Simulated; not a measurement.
# Bands by layer and vacuum level of monolayer TlF, part 4 of 4

Wanted: the bands by layer, the work function or ionisation potential, and valence spectra of monolayer TlF.

DFT, r2SCAN, plane-wave PAW, default files, scalar-relativistic (the session's first sound run).

So far. Step 4 (Layer-resolved bands, DOS and potential): The largest force component on a free atom is 0.008 eV/Å, so the atoms are at rest for these settings too. Step 7 (Spin texture): The spin that the program lists for each member of a degenerate pair is arbitrary, and the pair's sum vanishes, so no texture is drawn.

**8. Other settings**

This step: DFT, r2SCAN, plane-wave PAW, default files, with spin-orbit coupling; changed: scf.occupations.width = 0.15, hamiltonian.pseudopotentials = {"kind": "paw_fr"}, magnetization = {"noncollinear": true, "spin_orbit": true}.

Some settings are changed to see whether the read-outs move.

File input.yaml:

```yaml
crystal:
  lattice:
    - [5.4886, 0.0, 0.0]
    - [0.0, 5.183, 0.0]
    - [0.0, 0.0, 18.1087356]
  atoms:
    - { symbol: Tl, position: [0.4937806751, 0.75, 0.5858667666] }
    - { symbol: Tl, position: [0.0062193249, 0.25, 0.5858667666] }
    - { symbol: F, position: [0.5620358144, 0.25, 0.5463908976] }
    - { symbol: F, position: [0.9379641856, 0.75, 0.5463908976] }
    - { symbol: F, position: [0.4379641856, 0.75, 0.4536091024] }
    - { symbol: F, position: [0.0620358144, 0.25, 0.4536091024] }
    - { symbol: Tl, position: [0.5062193249, 0.25, 0.4141332334] }
    - { symbol: Tl, position: [0.9937806751, 0.75, 0.4141332334] }
kpoints:
  mp_grid: { grid: [6, 6, 1] }
scf:
  occupations: { method: fermi_dirac, width: 0.15 }
  n_extra_bands: 12
hamiltonian:
  xc: r2scan
  pseudopotentials: { kind: paw_fr }
output:
  forces: true
  write_potential: true
  volumetric_format: []
  dos:
    projected: true
    de: 0.05
    e_range: [-30, 12]
    method: { smearing: { sigma: 0.12, scheme: gaussian } }
magnetization:
  noncollinear: true
  spin_orbit: true
```

The run is started by

```console
> dft run input.yaml --threads 4 --pin off --max-ram 12288MiB --backend cpu --events-out ev --progress --plain --runs-dir out
```

Numbers of over 12 decimals in the logs are rounded to 6 here.

The log of the run:

```text
[...]
Crystal: 8 atoms, lattice volume = 515.147 Å³
Basis set: ecut = 500 eV, 13085 PW (Γ), exchange–correlation on 180×160×540 points (64 copies of the dense FFT grid, shifted against one another)
Bands: 92, of which v1, the nominal top of the filled ones, is band 80 counted from 1 (79 counted from 0)
Symmetry: 8 space group operations + 8 with time reversal
[...]
k-points: 16 of 36
Projection manifold: j_resolved (fully-relativistic pseudo-atomic orbitals)
[...]
SCF iter   1: F=—  HF=-48949.366009 eV  |F-HF|=—  |Δ(HF+E_count)|=         —  Δρ=5.44e-2  dr2=1.75e1  dr2_τ=2.26e-1  dr2_m=0.00e0 (ungated)  ethr=3.10e-3  |M|=0.00e0 ∫|m|=0.00e0 μB  |m|>n=0.0e0 m-floor=0.0e0 τ_xc=0.0e0  β_m=0.30  ⟨swp⟩=6.6  Hψ=3124  notcnv=0
[...]
SCF iter  10: F=-48944.175097 eV  HF=-48944.175097 eV  |F-HF|=4.57e-9  |Δ(HF+E_count)|=   8.35e-9  Δρ=1.13e-6  dr2=7.85e-9  dr2_τ=5.12e-11  dr2_m=0.00e0 (ungated)  ethr=1.25e-10  |M|=0.00e0 ∫|m|=0.00e0 μB  |m|>n=0.0e0 m-floor=0.0e0 τ_xc=0.0e0  ⟨swp⟩=9.2  Hψ=4666  notcnv=0
SCF 1 converged in 10 iterations: F = -48944.175097 eV  dr2 = 7.85e-9
[...]
SCF converged after 10 iterations
Magnetization: |M| = 0.0000 μB,  M = (+0.0000, +0.0000, +0.0000) μB
Absolute magnetization: 0.0000 μB (∫|m|)
  site 0: m = (+0.0000, +0.0000, +0.0000) μB, |m| = 0.0000 μB  (R = 1.00 Å)
  site 1: m = (+0.0000, +0.0000, +0.0000) μB, |m| = 0.0000 μB  (R = 1.00 Å)
  site 2: m = (+0.0000, +0.0000, +0.0000) μB, |m| = 0.0000 μB  (R = 1.00 Å)
  site 3: m = (+0.0000, +0.0000, +0.0000) μB, |m| = 0.0000 μB  (R = 1.00 Å)
  site 4: m = (+0.0000, +0.0000, +0.0000) μB, |m| = 0.0000 μB  (R = 1.00 Å)
  site 5: m = (+0.0000, +0.0000, +0.0000) μB, |m| = 0.0000 μB  (R = 1.00 Å)
  site 6: m = (+0.0000, +0.0000, +0.0000) μB, |m| = 0.0000 μB  (R = 1.00 Å)
  site 7: m = (+0.0000, +0.0000, +0.0000) μB, |m| = 0.0000 μB  (R = 1.00 Å)
Free energy (F): -48944.175097 eV
[...]
Internal energy: -48944.175090 eV  (E = F + TS)
E sigma→0 (E₀):  -48944.175093 eV
Entropy (-TS):   -0.000007 eV (-0.001 meV/atom)
Fermi energy:    -0.523860 eV
[...]
--- Forces (eV/Å), atoms counted from 1 ---
  atom   1  Tl     0.01216758    -0.00000000    -0.02590851
  atom   2  Tl    -0.01216758    -0.00000000    -0.02590851
  atom   3  F      0.02267833     0.00000000    -0.03619820
  atom   4  F     -0.02267833     0.00000000    -0.03619820
  atom   5  F     -0.02267833     0.00000000     0.03619820
  atom   6  F      0.02267833     0.00000000     0.03619820
  atom   7  Tl    -0.01216758    -0.00000000     0.02590851
  atom   8  Tl     0.01216758    -0.00000000     0.02590851
  max |Σ_I F_I| component: 4.34e-18 eV/Å
--- Band table (eV; the first three rows and the last of 16) ---
  k-point 0: bands = [... 76 lower, -2.8275, -2.8275, -2.7902, -2.7902, 1.9623, 1.9623, 2.1947, 2.1947, ... 8 higher]
  k-point 1: bands = [... 76 lower, -2.8336, -2.8336, -2.7522, -2.7522, 2.1055, 2.1055, 2.2653, 2.2653, ... 8 higher]
  k-point 2: bands = [... 76 lower, -2.9878, -2.9878, -2.6705, -2.6705, 2.4383, 2.4383, 2.5103, 2.5103, ... 8 higher]
  k-point 15: bands = [... 76 lower, -2.7522, -2.7522, -2.7522, -2.7522, 1.3344, 1.3344, 1.3344, 1.3344, ... 8 higher]
```

Elapsed: 2.3 min, on 4 threads of Arm Neoverse V1, shared host; peak memory 4.7 GiB; 9.2 min of CPU time.

This step gave:

```
Fermi energy           : -0.5239 eV
gap by band count      : 4.005 eV
zero of energy         : Fermi level
DOS at the Fermi level : 0 states/eV/cell
```

This run's widths, added to any smearing of the DOS itself: Gaussian 0.6 eV, Lorentzian 0.05 eV plus 0.03 an eV of depth. Intensity against binding energy, zero at the Fermi level; values in % of the maximum within 13 eV:

```csv
binding energy (eV),21.2 eV,60 eV,1253.6 eV,1486.7 eV,9251.7 eV
-1,0.204,0.147,0.0948,0.0927,0.108
0,0.334,0.204,0.120,0.117,0.147
1,0.738,0.349,0.176,0.170,0.266
2,17.8,5.11,2.21,2.11,6.75
3,15.2,4.95,1.38,1.28,3.29
4,82.3,30.2,3.32,2.73,2.26
5,37.1,13.3,2.03,1.77,2.26
6,25.7,8.86,3.15,2.96,7.20
7,8.09,3.47,1.68,1.62,3.15
8,0.818,1.95,1.76,1.75,1.85
9,0.372,6.52,6.44,6.43,6.47
10,-,93.2,93.3,93.3,93.3
11,-,15.1,15.1,15.1,15.1
12,-,46.1,46.3,46.3,46.2
13,-,16.0,16.0,16.0,16.0
14,-,2.27,2.28,2.28,2.27
15,-,0.980,0.990,0.984,0.975
16,-,0.571,0.588,0.581,0.568
17,-,0.387,0.413,0.404,0.385
18,-,0.290,0.331,0.318,0.291
19,-,0.239,0.302,0.284,0.244
20,-,0.220,0.324,0.295,0.231
21,-,0.242,0.431,0.382,0.266
22,-,0.369,0.803,0.691,0.429
23,-,1.16,2.91,2.46,1.41
24,-,5.54,14.5,12.2,6.83
25,-,1.27,3.25,2.74,1.56
```

Spectra as before, but with a recipe of its own (widths, and in some runs the light), which changes peak heights and what is resolved: Gaussian 0.6 eV, Lorentzian 0.05 eV plus 0.03 times the binding energy, linear light, analyser at 10°, emission 45° from the normal, Fermi edge at 77 K; some photon energies differ too.

**9. Summary of results**

| Property | Result |
| --- | --- |
| ionisation potential | 6.16 eV |
| electron affinity (Kohn–Sham) | 1.98 eV |
| Tl 5d centre of the filled part above −10 eV, from the plotted curve, layer 1 | -8.82 eV |

What this shows: The valence top of monolayer TlF lies 6.16 eV below the vacuum and the lowest empty level 1.98 eV without spin–orbit coupling (6.21 and 2.20 eV with it). The scalar-relativistic gap is 0.75 eV wider than in the crystal as given, the usual direction, since the bands that disperse along the stacking narrow in few sheets; relaxation of the sheet may add to it. At 1486.7 eV the valence spectrum has its highest listed peak within 13 eV at 8.9 eV (Tl 5d). The shell named is the one with most of the intensity, cross sections included, not always the one with most states there. With spin-orbit coupling on, the ionisation potential moves from 6.16 to 6.21 eV. Where the k-mesh misses a band edge that the path finds, ionisation potential and affinity are moved to the path's edges (step: bands). Semilocal functionals put filled localised shells such as Tl 5d too near the top of the filled states. The affinity uses the Kohn–Sham gap, which is too small, so the true affinity is lower and the true ionisation potential usually higher.

[Logs are printed without paths, hosts, clocks, repeated set-up lines and the standing remarks that a program may print on its own settings, such as how far it seeks lower states.]

[Hosts, paths, dates, database ids (printed as entryN), source tags and the programs' standing remarks are cut or masked in the printed files.]

[Maps of the electrostatic potential energy from the program leave out the sawtooth potential of an applied field or a dipole correction, so their vacuum need not be flat; work functions include it.]
